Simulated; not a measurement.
**The substitutional impurity Ge_Al in AlN (P6_3mc) at charge −1**

How does the lattice of AlN (P6_3mc) respond to Ge_Al at charge −1, and which states lie at the filling edge? The model is a cell of 72 host atoms with 1 Al taken out and 1 Ge put in.

Calculated with an electronic-structure code; plane-wave PAW DFT, r2SCAN and HSE06; relaxation and single points of a defect supercell at fixed charge in a uniform background.

## 1. Starting point

The cell holds 72 atoms: 35 Al, 36 N and 1 Ge. Its edges and angles: a = 9.320 Å, b = 9.320 Å, c = 9.956 Å, α = 90.0°, β = 90.0°, γ = 120.0°. It derives from AlN (space group P6_3mc). Nearest the centre at fractional (0.444, 0.556, 0.500): Ge34 at 0.00 Å, N11 at 1.89 Å, N43 at 1.89 Å, N35 at 1.89 Å, N40 at 1.90 Å, Al9 at 3.07 Å, Al13 at 3.07 Å, Al41 at 3.07 Å. The cell carries charge −1.

Structure file:

```xyz
72
Lattice="9.3196 0.0000 0.0000 -4.6598 8.0710 0.0000 0.0000 0.0000 9.9565" Properties=species:S:1:pos:R:3 pbc="T T T"
Al    1.5533    0.8968    2.4852
Al    0.0000    1.7936    4.9743
N     1.5533    0.8968    4.3848
N     0.0000    1.7936    1.8957
Al    1.5533    0.8968    7.4634
Al    0.0000    1.7936    9.9525
N     1.5533    0.8968    9.3631
N     0.0000    1.7936    6.8739
Al    0.0000    3.5871    2.4852
Al   -1.5533    4.4839    4.9743
N     0.0000    3.5871    4.3848
N    -1.5533    4.4839    1.8957
Al    0.0000    3.5871    7.4634
Al   -1.5533    4.4839    9.9525
N     0.0000    3.5871    9.3631
N    -1.5533    4.4839    6.8739
Al   -1.5533    6.2774    2.4852
Al   -3.1065    7.1742    4.9743
N    -1.5533    6.2774    4.3848
N    -3.1065    7.1742    1.8957
Al   -1.5533    6.2774    7.4634
Al   -3.1065    7.1742    9.9525
N    -1.5533    6.2774    9.3631
N    -3.1065    7.1742    6.8739
Al    4.6598    0.8968    2.4852
Al    3.1065    1.7936    4.9743
N     4.6598    0.8968    4.3848
N     3.1065    1.7936    1.8957
Al    4.6598    0.8968    7.4634
Al    3.1065    1.7936    9.9525
N     4.6598    0.8968    9.3631
N     3.1065    1.7936    6.8739
Al    3.1065    3.5871    2.4852
Ge    1.5533    4.4839    4.9743
N     3.1065    3.5871    4.3848
N     1.5533    4.4839    1.8957
Al    3.1065    3.5871    7.4634
Al    1.5533    4.4839    9.9525
N     3.1065    3.5871    9.3631
N     1.5533    4.4839    6.8739
Al    1.5533    6.2774    2.4852
Al    0.0000    7.1742    4.9743
N     1.5533    6.2774    4.3848
N     0.0000    7.1742    1.8957
Al    1.5533    6.2774    7.4634
Al    0.0000    7.1742    9.9525
N     1.5533    6.2774    9.3631
N     0.0000    7.1742    6.8739
Al    7.7663    0.8968    2.4852
Al    6.2130    1.7936    4.9743
N     7.7663    0.8968    4.3848
N     6.2130    1.7936    1.8957
Al    7.7663    0.8968    7.4634
Al    6.2130    1.7936    9.9525
N     7.7663    0.8968    9.3631
N     6.2130    1.7936    6.8739
Al    6.2130    3.5871    2.4852
Al    4.6598    4.4839    4.9743
N     6.2130    3.5871    4.3848
N     4.6598    4.4839    1.8957
Al    6.2130    3.5871    7.4634
Al    4.6598    4.4839    9.9525
N     6.2130    3.5871    9.3631
N     4.6598    4.4839    6.8739
Al    4.6598    6.2774    2.4852
Al    3.1065    7.1742    4.9743
N     4.6598    6.2774    4.3848
N     3.1065    7.1742    1.8957
Al    4.6598    6.2774    7.4634
Al    3.1065    7.1742    9.9525
N     4.6598    6.2774    9.3631
N     3.1065    7.1742    6.8739
```

Screening for the image-charge correction: ε∞ = (4.49, 4.49, 4.72), ε0 = (8.15, 8.15, 9.65), computed on the host (DFPT, PBEsol, on the r2SCAN cell), and a cell off the functional's own equilibrium shifts the ionic part.

The cell's shortest repeat is 9.3 Å.

## 2. Relaxation, r2SCAN

Each atom starts 0.05 Å or so off its site in a random direction: a symmetric start keeps its symmetry, and would miss off-centre moves and Jahn–Teller distortions. Forces are taken at one point at (¼, ¼, ¼). The cell holds 1 electron more than the neutral one, with a uniform background that keeps it neutral on the whole.

Input file qm1.relax/input.yaml:

```yaml
crystal:
  lattice:
    - [3.10652185, 3.0e-08, 0.0]
    - [-1.55326095, 2.69032682, 0.0]
    - [0.0, 0.0, 4.97823886]
  atoms:
    - { symbol: Al, position: [0.666667, 0.333333, 0.499203] }
    - { symbol: Al, position: [0.333333, 0.666667, 0.999203] }
    - { symbol: "N", position: [0.666667, 0.333333, 0.880797] }
    - { symbol: "N", position: [0.333333, 0.666667, 0.380797] }
  supercell: [3, 3, 2]
  defects: [{ substitution: { at: 33, symbol: Ge } }]
total_charge: -1
basis:
  ecutwfc: 500
  xc_grid: 2
hamiltonian:
  xc: r2scan
  pseudopotentials: { kind: paw, paw: { folder: soft_1 } }
kpoints:
  mp_grid: { grid: [1, 1, 1], shift: [0.25, 0.25, 0.25] }
scf:
  occupations: { method: fixed }
  max_iter: 60
output:
  forces: true
  charged_corrections:
    epsilon: [4.49, 4.49, 4.72]
    static_epsilon: [8.15, 8.15, 9.65]
    defect_position: [0.444444, 0.555556, 0.499602]
relax:
  f_tol: 0.02
  max_steps: 60
  random_displacement: { amplitude: 0.05, seed: 6133 }
checkpoint:
  write: "../qm1.relax.run"
  compress: false
  write_wavefunctions: true
  write_every: 100000
```

The run is started by

```bash
$ dft run input.yaml --threads 8 --pin off --max-ram 18841MiB --backend cpu --events-out ev --progress --plain --runs-dir out
```

Numbers of over 12 decimals in the logs are rounded to 6 here.

The log of the run:

```text
[... repeated set-up lines and file paths are left out, and long positions are rounded to six places ...]
Engine: dft, aarch64-unknown-linux-gnu
Pseudopotentials: kind: paw
Pseudopotential: Al, paw, valence charge 3, recommended cutoff 500 eV (meta_gga), soft_1/Al.paw
Pseudopotential: N, paw, valence charge 5, recommended cutoff 500 eV (meta_gga), soft_1/N.paw
Pseudopotential: Ge, paw, valence charge 14, recommended cutoff 500 eV (meta_gga), soft_1/Ge.paw
Functional definition: r2SCAN
  parameter k0 = 0.174
  parameter k1 = 0.065
  parameter a1 = 4.9479
  exchange = r2scan_x(k0 = k0, k1 = k1, a1 = a1)
  correlation = r2scan_c
Crystal: 72 atoms, lattice volume = 748.907 Å³
Basis set: ecut = 500 eV, 18913 PW (Γ), exchange–correlation on 144×144×150 points (8 copies of the dense FFT grid, shifted against one another)
Bands: 222, of which v1, the nominal top of the filled ones, is band 150 counted from 1 (149 counted from 0)
Symmetry: 1 space group operations
k-points: 1
Non-local potential: Al, projectors of the file, l = 0: 2, l = 1: 2, l = 2: 1
Non-local potential: N, projectors of the file, l = 0: 2, l = 1: 2, l = 2: 1
Non-local potential: Ge, projectors of the file, l = 0: 2, l = 1: 2, l = 2: 3, l = 3: 1
PAW form: soft (Blöchl's): semilocal exchange-correlation on the pseudo side does not see the compensation charge
PAW frozen core: Al, regenerated for the run's functional (the file was generated under x = pbe(κ = 0.804, μ = 0.219515), c = pbe(β = 0.066725))
PAW frozen core: N, regenerated for the run's functional (the file was generated under x = pbe(κ = 0.804, μ = 0.219515), c = pbe(β = 0.066725))
PAW frozen core: Ge, regenerated for the run's functional (the file was generated under x = pbe(κ = 0.804, μ = 0.219515), c = pbe(β = 0.066725))
PAW one-centre angular grid: Al, 302 points (default); XC on 160 Gauss nodes
PAW one-centre angular grid: N, 302 points (default); XC on 160 Gauss nodes
PAW one-centre angular grid: Ge, 590 points (default); XC on 160 Gauss nodes
Initial density: superposition of atomic densities (chi_scale 0.1, normalization cell, long waves kept (reshape's long-wave potential 0.16 eV rms))
Initial wavefunctions: pseudopotential atomic-orbital guess
Functional: x = r2scan, c = r2scan; τ floored in thin density (d = 2e-4 eV/Å³)
SCF iter   1: F=—  HF=-37202.290591 eV  |F-HF|=—  |Δ(HF+E_count)|=         —  Δρ=1.31e-1  dr2=1.57e2  dr2_τ=1.90e1  ethr=3.10e-3  ⟨swp⟩=4.0  Hψ=753  notcnv=0  defer=68
preconditioner: auto → Resta (q_TF=auto, 2.342 Å⁻¹)  ε∞=3.3  [insulator: Δε(μ)=0.673 eV  Ē_g=15.188 eV  n_scr=162 (ndim 8)  ℏωp=23.1 eV  f_vac=0.000  ε∞_Penn≈3.3]
SCF iter   2: F=—  HF=-37164.510822 eV  |F-HF|=—  |Δ(HF+E_count)|=    3.78e1  Δρ=4.65e-2  dr2=1.07e1  dr2_τ=3.56e0  ethr=3.10e-3  ⟨swp⟩=4.0  Hψ=501  notcnv=0  defer=66
SCF iter   3: F=—  HF=-37168.113130 eV  |F-HF|=—  |Δ(HF+E_count)|=    3.60e0  Δρ=2.38e-2  dr2=2.83e0  dr2_τ=1.52e-1  ethr=3.10e-3  ⟨swp⟩=3.0  Hψ=310  notcnv=0  defer=68
SCF iter   4: F=—  HF=-37168.501930 eV  |F-HF|=—  |Δ(HF+E_count)|=   3.89e-1  Δρ=7.33e-3  dr2=8.42e-1  dr2_τ=4.55e-2  ethr=9.44e-4  ⟨swp⟩=3.0  Hψ=273  notcnv=0  defer=70
SCF iter   5: F=—  HF=-37168.395108 eV  |F-HF|=—  |Δ(HF+E_count)|=   1.07e-1  Δρ=1.80e-3  dr2=2.01e-2  dr2_τ=1.66e-3  ethr=2.81e-4  ⟨swp⟩=2.0  Hψ=233  notcnv=0  defer=70
SCF iter   6: F=—  HF=-37168.396444 eV  |F-HF|=—  |Δ(HF+E_count)|=   1.34e-3  Δρ=6.54e-4  dr2=3.19e-3  dr2_τ=3.14e-4  ethr=6.69e-6  ⟨swp⟩=3.0  Hψ=310  notcnv=0  defer=70
SCF iter   7: F=—  HF=-37168.395895 eV  |F-HF|=—  |Δ(HF+E_count)|=   5.49e-4  Δρ=2.16e-4  dr2=4.58e-4  dr2_τ=2.37e-5  ethr=1.06e-6  ⟨swp⟩=2.0  Hψ=308  notcnv=0  defer=70
SCF iter   8: F=—  HF=-37168.395888 eV  |F-HF|=—  |Δ(HF+E_count)|=   7.62e-6  Δρ=5.17e-5  dr2=2.57e-5  dr2_τ=1.78e-6  ethr=1.53e-7  ⟨swp⟩=3.0  Hψ=307  notcnv=0  defer=70
SCF iter   9: F=-37168.395885 eV  HF=-37168.395888 eV  |F-HF|=3.03e-6  |Δ(HF+E_count)|=   1.04e-7  Δρ=2.16e-5  dr2=3.96e-6  dr2_τ=4.41e-7  ethr=3.33e-9  ⟨swp⟩=4.0  Hψ=527  notcnv=0
SCF 1 converged in 9 iterations: F = -37168.395885 eV  dr2 = 3.96e-6
  greatest PAW one-centre occupation: 0.998 electrons in one spin orbital (limit 2), on the Ge atom at site 33 (counted from 0), in its partial waves of l = 2
relax step   1: F+E_penalty+E_count = -37168.39588466 eV  Δ(F+E_penalty+E_count) = +0.000e0 eV  max|allowed force component| = 2.764e0 eV/Å  Δτ_max = 0.0000 Å  (9 SCF iters, dr2 threshold 1.00e-5 eV, accepted)
[... the SCF cycles and remarks between the steps are left out from here to the last step ...]
relax step   2: F+E_penalty+E_count = -37170.35669111 eV  Δ(F+E_penalty+E_count) = -1.961e0 eV  max|allowed force component| = 2.386e0 eV/Å  Δτ_max = 0.0892 Å  (6 SCF iters, dr2 threshold 1.00e-4 eV, accepted)
relax step   3: F+E_penalty+E_count = -37171.97680402 eV  Δ(F+E_penalty+E_count) = -1.620e0 eV  max|allowed force component| = 1.981e0 eV/Å  Δτ_max = 0.1950 Å  (6 SCF iters, dr2 threshold 1.00e-4 eV, accepted)
relax step   4: F+E_penalty+E_count = -37172.34357158 eV  Δ(F+E_penalty+E_count) = -3.668e-1 eV  max|allowed force component| = 7.097e-1 eV/Å  Δτ_max = 0.1956 Å  (6 SCF iters, dr2 threshold 1.00e-4 eV, accepted)
relax step   5: F+E_penalty+E_count = -37172.48059975 eV  Δ(F+E_penalty+E_count) = -1.370e-1 eV  max|allowed force component| = 7.450e-1 eV/Å  Δτ_max = 0.0656 Å  (5 SCF iters, dr2 threshold 6.46e-5 eV, accepted)
relax step   6: F+E_penalty+E_count = -37172.82314684 eV  Δ(F+E_penalty+E_count) = -3.425e-1 eV  max|allowed force component| = 5.536e-1 eV/Å  Δτ_max = 0.1977 Å  (6 SCF iters, dr2 threshold 7.12e-5 eV, accepted)
relax step   7: F+E_penalty+E_count = -37172.74414823 eV  Δ(F+E_penalty+E_count) = +7.900e-2 eV  max|allowed force component| = 2.128e0 eV/Å  Δτ_max = 0.1950 Å  (6 SCF iters, dr2 threshold 1.00e-4 eV, rejected (line search))
relax step   8: F+E_penalty+E_count = -37172.87404041 eV  Δ(F+E_penalty+E_count) = -5.089e-2 eV  max|allowed force component| = 1.007e0 eV/Å  Δτ_max = 0.0975 Å  (8 SCF iters, accepted)
relax step   9: F+E_penalty+E_count = -37172.91674998 eV  Δ(F+E_penalty+E_count) = -4.271e-2 eV  max|allowed force component| = 8.899e-2 eV/Å  Δτ_max = 0.0783 Å  (5 SCF iters, dr2 threshold 1.00e-4 eV, accepted)
relax step  10: F+E_penalty+E_count = -37172.91831512 eV  Δ(F+E_penalty+E_count) = -1.565e-3 eV  max|allowed force component| = 4.972e-2 eV/Å  Δτ_max = 0.0137 Å  (6 SCF iters, dr2 threshold 4.95e-7 eV, accepted)
relax step  11: F+E_penalty+E_count = -37172.91806141 eV  Δ(F+E_penalty+E_count) = +2.537e-4 eV  max|allowed force component| = 4.652e-2 eV/Å  Δτ_max = 0.0096 Å  (6 SCF iters, rejected (line search))
SCF iter   1: F=—  HF=-37172.920024 eV  |F-HF|=—  |Δ(HF+E_count)|=         —  Δρ=4.00e-4  dr2=1.32e-3  dr2_τ=4.04e-3  ethr=4.45e-6  ⟨swp⟩=5.0  Hψ=428  notcnv=0  defer=70
SCF iter   2: F=—  HF=-37172.919764 eV  |F-HF|=—  |Δ(HF+E_count)|=   2.60e-4  Δρ=2.17e-4  dr2=3.61e-4  dr2_τ=4.99e-6  ethr=4.39e-7  ⟨swp⟩=2.0  Hψ=382  notcnv=0  defer=70
SCF iter   3: F=—  HF=-37172.919681 eV  |F-HF|=—  |Δ(HF+E_count)|=   8.29e-5  Δρ=5.78e-5  dr2=2.35e-5  dr2_τ=3.66e-6  ethr=1.20e-7  ⟨swp⟩=2.0  Hψ=304  notcnv=0  defer=68
SCF iter   4: F=—  HF=-37172.919155 eV  |F-HF|=—  |Δ(HF+E_count)|=   5.26e-4  Δρ=2.24e-5  dr2=2.34e-6  dr2_τ=3.15e-7  ethr=7.85e-9  ⟨swp⟩=2.0  Hψ=297  notcnv=0  defer=68
SCF iter   5: F=—  HF=-37172.919156 eV  |F-HF|=—  |Δ(HF+E_count)|=   6.80e-7  Δρ=6.69e-6  dr2=2.85e-7  dr2_τ=4.55e-8  ethr=7.81e-10  ⟨swp⟩=2.0  Hψ=297  notcnv=0  defer=68
SCF iter   6: F=-37172.919156 eV  HF=-37172.919156 eV  |F-HF|=1.67e-10  |Δ(HF+E_count)|=   5.87e-8  Δρ=1.37e-6  dr2=1.32e-8  dr2_τ=1.33e-9  ethr=3.33e-11  ⟨swp⟩=4.0  Hψ=635  notcnv=0
SCF 12 converged in 6 iterations: F = -37172.919156 eV  dr2 = 1.32e-8
relax step  12: F+E_penalty+E_count = -37172.91915613 eV  Δ(F+E_penalty+E_count) = -8.410e-4 eV  max|allowed force component| = 7.941e-3 eV/Å  Δτ_max = 0.0046 Å  (6 SCF iters, accepted)
NSCF: frozen V_eff on 1 k-points
the band table was solved once a step of the walk had ended and its energy, with any forces and stress, was formed, with the checks that follow a solve (1168 applications of the Hamiltonian). They found nothing against the state; [...]
iter 1 solved again at ethr=4.38e-12 eV; its pass at ethr=3.10e-3 eV (dr2=1.31e-8 eV) is discarded
SCF iter   1: F=—  HF=-37172.919156 eV  |F-HF|=—  |Δ(HF+E_count)|=         —  Δρ=1.37e-6  dr2=1.32e-8  dr2_τ=1.33e-9  ethr=4.38e-12  ⟨swp⟩=1.0  Hψ=619  notcnv=0
SCF iter   2: F=-37172.919156 eV  HF=-37172.919156 eV  |F-HF|=2.49e-9  |Δ(HF+E_count)|=   1.73e-9  Δρ=6.91e-7  dr2=3.09e-9  dr2_τ=2.20e-10  ethr=4.38e-12  ⟨swp⟩=3.0  Hψ=385  notcnv=0
SCF 13 converged in 2 iterations: F = -37172.919156 eV  dr2 = 3.09e-9
NSCF: frozen V_eff on 1 k-points
the band table was solved once a step of the walk had ended and its energy, with any forces and stress, was formed, with the checks that follow a solve (787 applications of the Hamiltonian). They found nothing against the state; [...]
SCF converged after 2 iterations
Free energy (F): -37172.919156 eV
Harris-Foulkes:  -37172.919156 eV  (|F-HF|=2.49e-9)
Internal energy: -37172.919156 eV  (E = F + TS)
E sigma→0 (E₀):  -37172.919156 eV
Fermi energy:    9.790752 eV
--- Per-component energies (eV) ---
  E_band       = 300.123288
  E_kinetic    = 5773.260227
  E_local      = -10230.865035  (includes V_loc(G=0)·N_el)
  E_nonlocal   = 1782.351072
  E_hartree    = 4113.580935
  E_xc         = -3510.658291
  E_vxc        = -4299.580351  (∫ρ·V_xc dr)
  E_paw        = -23329.720649  (= ΣΔE_a)
  E_vpaw       = -1181.880669  (= ΣTr[D̂ρ^β])
  E_aug_tail   = 0.000357  (compensation charges beyond the density's cutoff)
  E_vtau       = 229.675824  (kinetic-family band-sum trace: ∫τ·v_τ [+ j·A + Jᵃ·Aᵃ] dr)
  E_ewald      = -11766.613895
  E_core_change = -4.253877  (= ΣΔE_core)
  E_smearing   = -0.000000  (= −TS)
  E_closure    = -0.000000  (closes the sum)
  E_deformation_potential = -17.335873  (in the stress; not in F)
  Σ components = -37172.919156   (vs F -37172.919156, Δ=0.00e0)
--- Forces (eV/Å), atoms counted from 1 ---
  atom   1  Al    -0.00028762     0.00182576     0.00030885
  atom   2  Al    -0.00128267     0.00025170    -0.00067126
  [... 6 atoms left out ...]
  atom   9  Al     0.00043559     0.00017042    -0.00076152
  [... 1 atom left out ...]
  atom  11  N      0.00135670    -0.00095584    -0.00245595
  [... 1 atom left out ...]
  atom  13  Al    -0.00291649     0.00102774    -0.00035651
  [... 20 atoms left out ...]
  atom  34  Ge    -0.00099050    -0.00514560     0.00023802
  atom  35  N     -0.00170581    -0.00018584    -0.00040932
  [... 1 atom left out ...]
  atom  37  Al     0.00306763    -0.00005293     0.00054354
  [... 2 atoms left out ...]
  atom  40  N      0.00042158     0.00796713    -0.00006158
  atom  41  Al    -0.00008771    -0.00047985     0.00058864
  [... 1 atom left out ...]
  atom  43  N      0.00040934     0.00037185     0.00114146
  [... 1 atom left out ...]
  atom  45  Al    -0.00084582    -0.00019183     0.00158174
  [... 27 atoms left out ...]
  max |Σ_I F_I| component: 1.27e-2 eV/Å
--- Charged-cell corrections in eV (Makov–Payne, q = -1.000 e, ε = [8.150, 8.150, 9.650]) ---
  F (periodic)     = -37172.919156  (uncorrected; the corrections below are reported, never added to it)
  E_corr1          = +0.262777  (monopole, q²α_M/2ε̄L, of the cell on which ε is isotropic)
  F Makov-Payne    = -37172.656379  (F + E_corr1; no measured alignment; for a localised charge, not one spread in a band: unchecked)
  no potential alignment in this run, which stands beside a crystal: run the host's input off dft write-host-input, and read the two finished runs by dft place-levels (neither reads a slab, a wire or a sheet, whose cell leaves a vacuum)
--- Band table (eV) ---
  k-point 0: bands = ["-15.5408", "-15.5398", "-15.4587", "-15.4550", [... 214 left out ...] "17.9772", "18.0324", "18.0826", "18.3830"]
--- Relaxed structure (12 steps of the walk, 10 accepted, 0 SCFs on fresh bases) ---
  F+E_penalty+E_count = -37172.91915613 eV   max|allowed force component| = 7.941e-3 eV/Å
  atoms:
    - { symbol: Al, position: [0.221665, 0.110140, 0.250370] }
    - { symbol: Al, position: [0.112057, 0.224263, 0.498074] }
    [... 6 atoms left out ...]
    - { symbol: Al, position: [0.223404, 0.444915, 0.237560] }
    [... 1 atom left out ...]
    - { symbol: N, position: [0.213665, 0.440272, 0.426040] }
    [... 1 atom left out ...]
    - { symbol: Al, position: [0.220014, 0.443240, 0.760697] }
    [... 20 atoms left out ...]
    - { symbol: Ge, position: [0.443818, 0.555878, 0.504275] }
    - { symbol: N, position: [0.558857, 0.440959, 0.426507] }
    [... 1 atom left out ...]
    - { symbol: Al, position: [0.556509, 0.443228, 0.760730] }
    [... 2 atoms left out ...]
    - { symbol: N, position: [0.444468, 0.555200, 0.776417] }
    - { symbol: Al, position: [0.554829, 0.776324, 0.237570] }
    [... 1 atom left out ...]
    - { symbol: N, position: [0.559476, 0.786009, 0.426068] }
    [... 1 atom left out ...]
    - { symbol: Al, position: [0.556465, 0.779704, 0.760701] }
    [... 27 atoms left out ...]
```

Run time: 85 s. Hardware: 8 threads of Arm Neoverse V1, shared host; peak memory 1.7 GiB; 10 min of CPU time.

The steps of the relaxation:

```
step  energy less that of the first step (eV)  largest force component (eV/Å)
   1                                   0.0000                          2.7640
   2                                  -1.9608                          2.3856
   3                                  -3.5809                          1.9813
   4                                  -3.9477                          0.7097
   5                                  -4.0847                          0.7450
   6                                  -4.4273                          0.5536
   7                                  -4.3483                          2.1275
   8                                  -4.4782                          1.0066
   9                                  -4.5209                          0.0890
  10                                  -4.5224                          0.0497
  11                                  -4.5222                          0.0465
  12                                  -4.5233                          0.0079
```

Relaxation steps 7, 11 were tried and not accepted.

The atoms that moved most (Å, from the sites as typed, ahead of the random displacement, the mean shift of all atoms taken out):

```
atom      dx      dy      dz  length
 N40   0.003  -0.002   0.851   0.851
Al38   0.001   0.000  -0.245   0.245
 N47  -0.003   0.130   0.107   0.168
 N15  -0.114  -0.063   0.106   0.168
 N39   0.110  -0.063   0.105   0.165
 N11  -0.059  -0.033  -0.148   0.163
 N43  -0.001   0.067  -0.148   0.163
 N35   0.048  -0.027  -0.144   0.154
```

The largest force component ends at 0.0079 eV/Å, within the tolerance of 0.02 eV/Å. The energy fell by 4.52 eV, counted from the randomly displaced start.

Neighbours of Ge34 at the end:

```
atom  distance (Å)
 N35         2.011
 N43         2.014
 N11         2.014
 N40         2.710
Al10         3.086
Al42         3.087
 Al2         3.092
Al66         3.092
Al26         3.096
Al58         3.097
Al13         3.127
Al45         3.128
Al37         3.135
```

Among the bonds that opened: N40–Ge34 1.90 to 2.71 Å.

(Continued in part 2 of 2.)

[Logs are printed without paths, hosts, clocks, repeated set-up lines and the standing remarks that a program may print on its own settings, such as how far it seeks lower states.]

[Hosts, paths, dates, database ids (printed as entryN), source tags and the programs' standing remarks are cut or masked in the printed files.]

[A defect's name tells the site on which it was built; relaxed atoms can leave that site.]

[For some hosts the program warned that the k-mesh of the response run may be too coarse for force constants and the static dielectric constant; such warnings are not shown here.]
